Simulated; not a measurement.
# Collinear magnetic orders of La2MgIrO6, part 3 of 3

Aim: find out whether La2MgIrO6 carries moments, and which collinear order costs least.

Plane-wave spin-polarised DFT; first run at PBEsol with U = 2 eV on Ir d; each input names its own settings.

So far, largest site moment (μB): step 2 (order 1, typed as ferro ++) 0.439; step 3 (order 2, typed as antiferro q=(1/2,0,0) +−+−) 0.421; step 4 (start 3: antiferro q=(0,0,1/2) +−+−) 0.425; step 5 (run 4 (antiferro q=(0,1/2,0) +−+−)) 0.411.

In doubt: couplings from runs with rigid moments are approximate, which bears on exchange couplings and what follows from them.

## (6) Run 5 (antiferro +−)

Level of this step: PBEsol with U = 2 eV on Ir d; plane-wave spin-polarised DFT, collinear, default PAW files, self-consistent single point.

The shells start from the occupation matrices of the lowest run so far, in the hope that the orders share one orbital state.

input.yaml reads:

```yaml
crystal:
  lattice:
    - [5.598411, 0.0, 0.0]
    - [0.0, 5.717538, 0.0]
    - [-5.588133, 0.0, 7.963727]
  atoms:
    - { symbol: La, position: [0.738263, 0.548562, 0.249218] }
    - { symbol: La, position: [0.261737, 0.048562, 0.250782] }
    - { symbol: La, position: [0.738263, 0.951438, 0.749218] }
    - { symbol: La, position: [0.261737, 0.451438, 0.750782] }
    - { symbol: Mg, position: [0.5, 0.5, 0.5] }
    - { symbol: Mg, position: [0.5, 0.0, 0.0] }
    - { symbol: Ir, position: [0.0, 0.5, 0.0], spin: 1.0 }
    - { symbol: Ir, position: [0.0, 0.0, 0.5], spin: -1.0 }
    - { symbol: O, position: [0.8391, 0.522922, 0.751896] }
    - { symbol: O, position: [0.1609, 0.022922, 0.748104] }
    - { symbol: O, position: [0.1609, 0.477078, 0.248104] }
    - { symbol: O, position: [0.8391, 0.977078, 0.251896] }
    - { symbol: O, position: [0.661208, 0.794263, 0.452981] }
    - { symbol: O, position: [0.338792, 0.294263, 0.047019] }
    - { symbol: O, position: [0.338792, 0.205737, 0.547019] }
    - { symbol: O, position: [0.661208, 0.705737, 0.952981] }
    - { symbol: O, position: [0.750707, 0.210995, 0.952818] }
    - { symbol: O, position: [0.249293, 0.710995, 0.547182] }
    - { symbol: O, position: [0.249293, 0.789005, 0.047182] }
    - { symbol: O, position: [0.750707, 0.289005, 0.452818] }
magnetization:
  spin_polarized: true
kpoints:
  mp_grid: { grid: [6, 6, 4] }
hamiltonian:
  xc: pbesol
  hubbard:
    occupation_matrices:
      a6_more:
        matrix:
          - [0.5469, -0.1977, -0.0409, -0.0237, -0.0169]
          - [-0.1977, 0.8936, -0.014, -0.007, -0.0156]
          - [-0.0409, -0.014, 0.9453, -0.0356, 0.1154]
          - [-0.0237, -0.007, -0.0356, 0.9216, 0.1585]
          - [-0.0169, -0.0156, 0.1154, 0.1585, 0.5401]
      a6_less:
        matrix:
          - [0.4816, -0.0869, 0.06, -0.0668, -0.0093]
          - [-0.0869, 0.6382, -0.2202, 0.0748, -0.037]
          - [0.06, -0.2202, 0.7374, 0.0461, 0.0999]
          - [-0.0668, 0.0748, 0.0461, 0.8703, 0.1656]
          - [-0.0093, -0.037, 0.0999, 0.1656, 0.5242]
      a7_more:
        matrix:
          - [0.5469, -0.1977, 0.0409, -0.0237, 0.0169]
          - [-0.1977, 0.8936, 0.014, -0.007, 0.0156]
          - [0.0409, 0.014, 0.9453, 0.0356, 0.1154]
          - [-0.0237, -0.007, 0.0356, 0.9216, -0.1585]
          - [0.0169, 0.0156, 0.1154, -0.1585, 0.5401]
      a7_less:
        matrix:
          - [0.4816, -0.0869, -0.06, -0.0668, 0.0093]
          - [-0.0869, 0.6382, 0.2202, 0.0748, 0.037]
          - [-0.06, 0.2202, 0.7374, -0.0461, 0.0999]
          - [-0.0668, 0.0748, -0.0461, 0.8703, -0.1656]
          - [0.0093, 0.037, 0.0999, -0.1656, 0.5242]
    sites:
      - { site: 6, l: d, u_eff: 2.0, starting_ns: [{ spin: up, occupation_matrix: a6_more }, { spin: down, occupation_matrix: a6_less }] }
      - { site: 7, l: d, u_eff: 2.0, starting_ns: [{ spin: up, occupation_matrix: a7_less }, { spin: down, occupation_matrix: a7_more }] }
    projectors: ortho-atomic
scf:
  occupations: { method: fermi_dirac, width: 0.02 }
  lower_state_search: "off"
checkpoint:
  write: ground.run
  compress: false
  write_wavefunctions: false
  write_every: 100000
```

Started as:

```console
dft run input.yaml --threads 32 --pin off --max-ram 92160MiB --backend cuda --events-out ev --progress --plain --runs-dir out --max-vram 78GiB
```

Numbers of over 12 decimals in the logs are rounded to 6 here.

What it wrote:

```text
[...]
Crystal: 20 atoms, lattice volume = 254.912 Å³
Basis set: ecut = 420 eV, 4981 PW (Γ)
Bands: 106, of which v1, the nominal top of the filled ones, is band 85 counted from 1 (84 counted from 0)
Symmetry: 2 space group operations
[...]
k-points: 76 of 144
[...]
Free energy (F): -58815.277085 eV
[...]
Internal energy: -58815.277034 eV  (E = F + TS)
E sigma→0 (E₀):  -58815.277060 eV
Entropy (-TS):   -0.000051 eV (-0.003 meV/atom)
Fermi energy:    12.052467 eV
[...]
--- Specified on-site occupations, and those of the state reported ---
  electrons in the specified blocks: 14.1984 specified, 14.1976 found
[...]
Occupation matrices written to <dir>
[key lines of the parts left out:]
SCF converged after 22 iterations
Magnetization: -0.0000 μB (85.0000 up, 85.0000 down)
```

Elapsed: 6.1 s, on 1 × NVIDIA GB200 with 32 threads of Arm Neoverse V2, shared host; peak memory 2 GiB; 93 s of CPU time.

The run ends antiferromagnetic, with moments up to 0.412 μB, 0.530 meV an atom above the first run in free energy.

## (7) The states side by side

Lowest of the starts tried; no proof of the ground state. Ranking, by row:

| typed order | final state | order kept | energy over the lowest (meV an atom) | energy (meV a magnetic atom) | largest moment (μB) | net moment (μB a cell) | atoms |
| --- | --- | --- | --- | --- | --- | --- | --- |
| ferro ++ | ferromagnetic | yes | 0 | 0 | 0.439 | 2 | 20 |
| antiferro q=(0,0,1/2) +-+- | antiferromagnetic | yes | 0.218 | 2.182 | 0.425 | 0 | 40 |
| antiferro q=(0,1/2,0) +-+- | antiferromagnetic | yes | 0.273 | 2.725 | 0.411 | 0 | 40 |
| antiferro q=(1/2,0,0) +-+- | antiferromagnetic | yes | 0.453 | 4.526 | 0.421 | 0 | 40 |
| antiferro +- | antiferromagnetic | yes | 0.53 | 5.298 | 0.412 | 0 | 20 |

## (8) Do the couplings give these energies?

Couplings from a run on the lowest state (rigid moments), the nearest shells, then any above a tenth of the largest J:

| pair | distance (Å) | mean J (meV) | range within the shell (meV) |
| --- | --- | --- | --- |
| Ir–Ir | 5.60 | 0.0365 | 0 |
| Ir–Ir | 5.64 | 0.254 | 0.60 |
| Ir–Ir | 5.72 | 0.0403 | 0 |
| Ir–Ir | 7.96 | -0.0880 | 0 |
| Ir–Ir | 8.00 | -0.0972 | 0.19 |
| Ir–Ir | 9.72 | -0.00151 | 0 |
| Ir–Ir | 9.73 | -0.0231 | 0.076 |
| Ir–Ir | 9.74 | -0.00151 | 0 |

With E = −Σ J e·e over ordered pairs, summed pair by pair out to 11.29 Å, the orders cost (meV a magnetic atom):

| typed order | self-consistent | from the couplings |
| --- | --- | --- |
| ferro ++ | 0.0 | 0.0 |
| antiferro q=(0,0,1/2) +-+- | 2.2 | 1.0 |
| antiferro q=(0,1/2,0) +-+- | 2.7 | 1.1 |
| antiferro q=(1/2,0,0) +-+- | 4.5 | 3.1 |
| antiferro +- | 5.3 | 3.4 |

## (9) Results

```json
{"lowest state found": "ferromagnetic (typed ferro ++)", "largest site moment in that state": "0.439 μB", "net moment a cell in that state": "2 μB", "next state": "antiferromagnetic, 2.18 meV a magnetic atom higher"}
```

In words: Of the runs that finished, the ferromagnetic state from the start «ferro ++» lies lowest, with moments up to 0.439 μB, 2.2 meV a magnetic atom below the next, an antiferromagnetic state. A coupling run on the lowest state with moments reads a negative rotation (-3.7 meV a cell at q = (-0.50, 0.00, 0.00) of its cell, a point of a coarse mesh), so another order, collinear or not, may lie lower; for orders in the ranking the self-consistent energies outweigh this reading. The couplings rank the orders as the self-consistent runs do; the largest miss is 1.91 meV, on an order at 5.30 meV.

**Limits.** Only 5 distinct end states were reached, which is no proof of the ground state: further patterns and wavevectors are not in the ranking. The cell is a computed entry of a database, at its computed volume; whether it is the phase that this substance takes at low temperature was not checked, so the results belong to this structure alone. The self-consistent state leaves out spin–orbit coupling, though moments sit on 4d or 5d atoms.

[Logs and program files are shortened in this print: banners, set-up blocks, solver, clock and traceback lines can be left out without a mark of their own.]

[Logs are printed without paths, hosts, clocks, repeated set-up lines and the standing remarks that a program may print on its own settings, such as how far it seeks lower states.]

[Hosts, paths, dates, database ids (printed as entryN), source tags and the programs' standing remarks are cut or masked in the printed files.]

[Where a cell is said to come from a database of computed structures, the database is the Materials Project.]
